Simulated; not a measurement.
## CaF2 (Fluorite): converging the G0W0 gap

How do accuracy and time trade against each other in G0W0 on CaF2 (Fluorite)?

Program: an electronic-structure code. Level of theory: G0W0 on PBE, plane waves, PAW. Results are calculated unless marked as measured.

This is a report of a sequence of runs, with most program output left out.

### Step 1. Set-up

The structure is cubic, space group Fm-3m (No. 225). Conventional cell: a = 5.462 Å, b = 5.462 Å, c = 5.462 Å, α = 90.00°, β = 90.00°, γ = 90.00°. Ca has 8 F at 2.37 Å nearest. Nearest to F lie 4 Ca at 2.37 Å. Farther neighbours and most contacts between anions are not listed.

The cell and positions come from the Crystallography Open Database and are kept as given unless a step says otherwise. The default PAW set here is soft_2. Its files were made with PBE.

### Step 2. 42 empty bands, screening to 60 eV

G0W0 replaces the xc potential by the self-energy, built once from these orbitals. Only a window of levels is corrected, while the sums run over the empty bands that the input names.

input.yaml

```yaml
crystal:
  lattice:
    - [0.0, 2.731, 2.731]
    - [2.731, 0.0, 2.731]
    - [2.731, 2.731, 0.0]
  atoms:
    - { symbol: Ca, position: [0.0, 0.0, 0.0] }
    - { symbol: F, position: [0.25, 0.25, 0.25] }
    - { symbol: F, position: [0.75, 0.75, 0.75] }
kpoints:
  mp_grid: { grid: [6, 6, 6] }
hamiltonian:
  xc: pbe
scf:
  occupations: { method: fixed }
gw:
  n_empty_bands: 42
  ecut_chi: 60
  qp_bands: [v2, c2]
  qp_kpoints: band_edges
  screening: { model: contour_deformation }
```

Command:

```sh
$ dft run input.yaml --threads 3 --pin off --max-ram 92160MiB --backend cuda --events-out ev --progress --plain --runs-dir out --devices 1 --max-vram 13GiB  # rebuilt from the run's record
```

It took 8.6 s on 1 × NVIDIA H100 80GB HBM3 (shared by 6 runs) with 3 threads of AMD EPYC 7R13 (Zen 3), shared host; peak memory 0.98 GiB.

Numbers from this step:

```yaml
bands_summed: 54
rpa_eps_infinity_on_this_mesh_eigenvalues: 2.201, 2.201, 2.201
plane_waves_in_the_screening_matrix: 51
q_points_in_the_mesh: 216
g0w0_gap_on_the_mesh: 10.43 eV
k_of_the_valence_top: 0, -0.5, -0.5
k_of_the_conduction_bottom: 0, 0, 0
starting_gap_on_the_mesh: 7.301 eV
z_at_the_valence_top: 0.8021
z_at_the_conduction_bottom: 0.8860
least_direct_g0w0_gap_on_the_computed_points: 10.73 eV
```

The gap on the mesh goes from 7.30 eV to 10.43 eV, a correction of +3.13 eV. Between the two edge states, bare exchange in place of the xc potential would open the gap by 12.00 eV, and correlation takes back 8.87 eV.

### Step 3. 121 empty bands, screening to 120 eV

Bands and screening cutoff are moved together, since each hides the error of the other.

input.yaml, as its differences from that of step 2:

```diff
@@ -16,4 +16,4 @@
 gw:
-  n_empty_bands: 42
-  ecut_chi: 60
+  n_empty_bands: 121
+  ecut_chi: 120
   qp_bands: [v2, c2]
```

Elapsed: 13 s, on 1 × NVIDIA H100 80GB HBM3 (shared by 6 runs) with 3 threads; peak memory 1.1 GiB; 16 s of CPU time.

Numbers from this step:

| Property | Result |
| --- | --- |
| bands summed | 133 |
| RPA ε∞ on this mesh (eigenvalues) | 2.193, 2.193, 2.193 |
| plane waves in the screening matrix | 113 |
| q-points in the mesh | 216 |
| G0W0 gap on the mesh | 10.34 eV |
| k of the valence top | 0, -0.5, -0.5 |
| k of the conduction bottom | 0, 0, 0 |
| starting gap on the mesh | 7.301 eV |
| Z at the valence top | 0.7944 |
| Z at the conduction bottom | 0.8844 |
| least direct G0W0 gap on the computed points | 10.64 eV |

Against the run with 6×6×6 mesh, 42 empty bands, screening to 60 eV, the gap moves by −0.10 eV.

### Step 4. 261 empty bands, screening to 200 eV

input.yaml, as its differences from that of step 3:

```diff
@@ -16,4 +16,4 @@
 gw:
-  n_empty_bands: 121
-  ecut_chi: 120
+  n_empty_bands: 261
+  ecut_chi: 200.0
   qp_bands: [v2, c2]
```

Elapsed: 12 s, on 1 × NVIDIA H100 80GB HBM3 (shared by 6 runs) with 3 threads; peak memory 1.3 GiB.

This step gave:

```
bands summed                                 : 273
RPA ε∞ on this mesh (eigenvalues)            : 2.189, 2.189, 2.189
plane waves in the screening matrix          : 259
G0W0 gap on the mesh                         : 10.52 eV
k of the valence top                         : 0, -0.5, -0.5
k of the conduction bottom                   : 0, 0, 0
starting gap on the mesh                     : 7.301 eV
least direct G0W0 gap on the computed points : 10.81 eV
```

Against the run with 6×6×6 mesh, 121 empty bands, screening to 120 eV, the gap moves by +0.18 eV.

### Step 5. Changing the k mesh: 4×4×4 mesh, 121 empty bands, screening to 120 eV

A second mesh at equal bands and cutoff isolates the sampling error. Bands and cutoff differ from the step before, so it is read against an earlier run that matches them.

input.yaml, as its differences from that of step 4:

```diff
@@ -10,3 +10,3 @@
 kpoints:
-  mp_grid: { grid: [6, 6, 6] }
+  mp_grid: { grid: [4, 4, 4] }
 hamiltonian:
@@ -16,4 +16,4 @@
 gw:
-  n_empty_bands: 261
-  ecut_chi: 200.0
+  n_empty_bands: 121
+  ecut_chi: 120
   qp_bands: [v2, c2]
```

Run time: 6.7 s. Hardware: 1 × NVIDIA H100 80GB HBM3 (shared by 6 runs) with 3 threads; peak memory 1 GiB.

Numbers from this step:

```
bands summed                                 : 133
RPA ε∞ on this mesh (eigenvalues)            : 2.194, 2.194, 2.194
plane waves in the screening matrix          : 113
G0W0 gap on the mesh                         : 10.34 eV
k of the valence top                         : 0, -0.5, -0.5
k of the conduction bottom                   : 0, 0, 0
starting gap on the mesh                     : 7.301 eV
least direct G0W0 gap on the computed points : 10.65 eV
```

Against the run with 6×6×6 mesh, 121 empty bands, screening to 120 eV, the gap moves by +0.007 eV.

### Step 6. Changing the frequency model: 6×6×6 mesh, 121 empty bands, screening to 120 eV, plasmon pole

A plasmon pole stands in for the full frequency dependence of the screening; this run shows what that costs in accuracy.

input.yaml, as its differences from that of step 5:

```diff
@@ -10,3 +10,3 @@
 kpoints:
-  mp_grid: { grid: [4, 4, 4] }
+  mp_grid: { grid: [6, 6, 6] }
 hamiltonian:
@@ -20,2 +20,2 @@
   qp_kpoints: band_edges
-  screening: { model: contour_deformation }
+  screening: { model: godby_needs }
```

It took 16 s on 1 × NVIDIA H100 80GB HBM3 (shared by 6 runs) with 3 threads; peak memory 1.2 GiB; 26 s of CPU time.

Numbers from this step:

```
bands summed                                 : 133
plasmon-pole fit frequency                   : 28.50 eV
RPA ε∞ on this mesh (eigenvalues)            : 2.193, 2.193, 2.193
plane waves in the screening matrix          : 113
G0W0 gap on the mesh                         : 10.35 eV
k of the valence top                         : 0, -0.5, -0.5
k of the conduction bottom                   : 0, 0, 0
starting gap on the mesh                     : 7.301 eV
least direct G0W0 gap on the computed points : 10.66 eV
```

Against the run with 6×6×6 mesh, 121 empty bands, screening to 120 eV, the gap moves by +0.012 eV.

### Step 7. Changing the files: 6×6×6 mesh, 121 empty bands, screening to 120 eV, hard PAW files

Other atomic data (hard PAW) test the pseudisation: the cutoff goes from 420 to 1050 eV, with the same valence electrons.

input.yaml, as its differences from that of step 6:

```diff
@@ -13,2 +13,3 @@
   xc: pbe
+  pseudopotentials: { kind: paw, source: dft }
 scf:
@@ -20,2 +21,2 @@
   qp_kpoints: band_edges
-  screening: { model: godby_needs }
+  screening: { model: contour_deformation }
```

Elapsed: 17 s, on 1 × NVIDIA H100 80GB HBM3 (shared by 6 runs) with 3 threads; peak memory 1.2 GiB.

Numbers from this step:

```
bands summed                                 : 133
RPA ε∞ on this mesh (eigenvalues)            : 2.194, 2.194, 2.194
plane waves in the screening matrix          : 113
G0W0 gap on the mesh                         : 10.33 eV
k of the valence top                         : 0, -0.5, -0.5
k of the conduction bottom                   : 0, 0, 0
starting gap on the mesh                     : 7.294 eV
least direct G0W0 gap on the computed points : 10.64 eV
```

Against the run with 6×6×6 mesh, 121 empty bands, screening to 120 eV, the gap moves by −0.003 eV.

### Step 8. Side by side

Times are wall times on 1 × NVIDIA H100 80GB HBM3 (shared by 6 runs) with 3 threads of AMD EPYC 7R13 (Zen 3), shared host, good to a factor of about two.

```csv
mesh,files,frequency,bands summed,cutoff (eV),start (eV),G0W0 (eV),time,host memory (GiB)
6×6×6,default PAW,contour deformation,54,60,7.301,10.435,8.6 s,0.98
6×6×6,default PAW,contour deformation,133,120,7.301,10.338,13 s,1.1
6×6×6,default PAW,contour deformation,273,200,7.301,10.516,12 s,1.3
4×4×4,default PAW,contour deformation,133,120,7.301,10.345,6.7 s,1.0
6×6×6,default PAW,plasmon pole,133,120,7.301,10.350,16 s,1.2
6×6×6,hard PAW,contour deformation,133,120,7.294,10.334,17 s,1.2
```

The parts of the quasiparticle energy at the two band edges (eV; QP = start + Σx + Σc − Vxc):

```csv
run,edge,start,Σx,Σc,Vxc,Z,QP
54 bands,valence top,3.33,-32.08,5.62,-24.36,0.80,1.23
54 bands,conduction bottom,10.63,-5.99,-3.24,-10.28,0.89,11.67
133 bands,valence top,3.33,-32.08,5.64,-24.36,0.79,1.25
133 bands,conduction bottom,10.63,-5.99,-3.33,-10.28,0.88,11.58
273 bands,valence top,3.33,-32.08,5.44,-24.36,0.79,1.05
273 bands,conduction bottom,10.63,-5.99,-3.34,-10.28,0.88,11.57
```

### Step 9. Outcome

```yaml
54_bands_60_ev: 10.435 eV
133_bands_120_ev: 10.338 eV
273_bands_200_ev: 10.516 eV
mesh_and_start: 6×6×6, PBE
```

From 54 to 273 bands the gap moves by +0.08 eV. Σc changes by −0.18 eV at the valence top and −0.10 eV at the conduction bottom, so both edges matter. The gap turns back along the series, so no limit is drawn from it. On the 4×4×4 mesh in place of 6×6×6 the gap differs by +0.01 eV, of which −0.0001 eV is already in the start. The plasmon-pole model gives +0.01 eV against contour deformation, 0 % of the correction, and saved no time in this program. Hard PAW files move the gap by −0.003 eV at equal bands and cutoff, −0.01 eV of it in the start.

[Paths, hosts, dates, memory and timing lines, banners, echoed tables and standing remarks are left out of the program output.]

[Logs are printed without paths, hosts, clocks, repeated set-up lines and the standing remarks that a program may print on its own settings, such as how far it seeks lower states.]

[Runs of the session that timed out or met a known fault of the program may be left out.]

[Cells called generated may have been cut or substituted from an entry of the Crystallography Open Database or the Materials Project.]

[Hosts, paths, dates, database ids (printed as entryN), source tags and the programs' standing remarks are cut or masked in the printed files.]
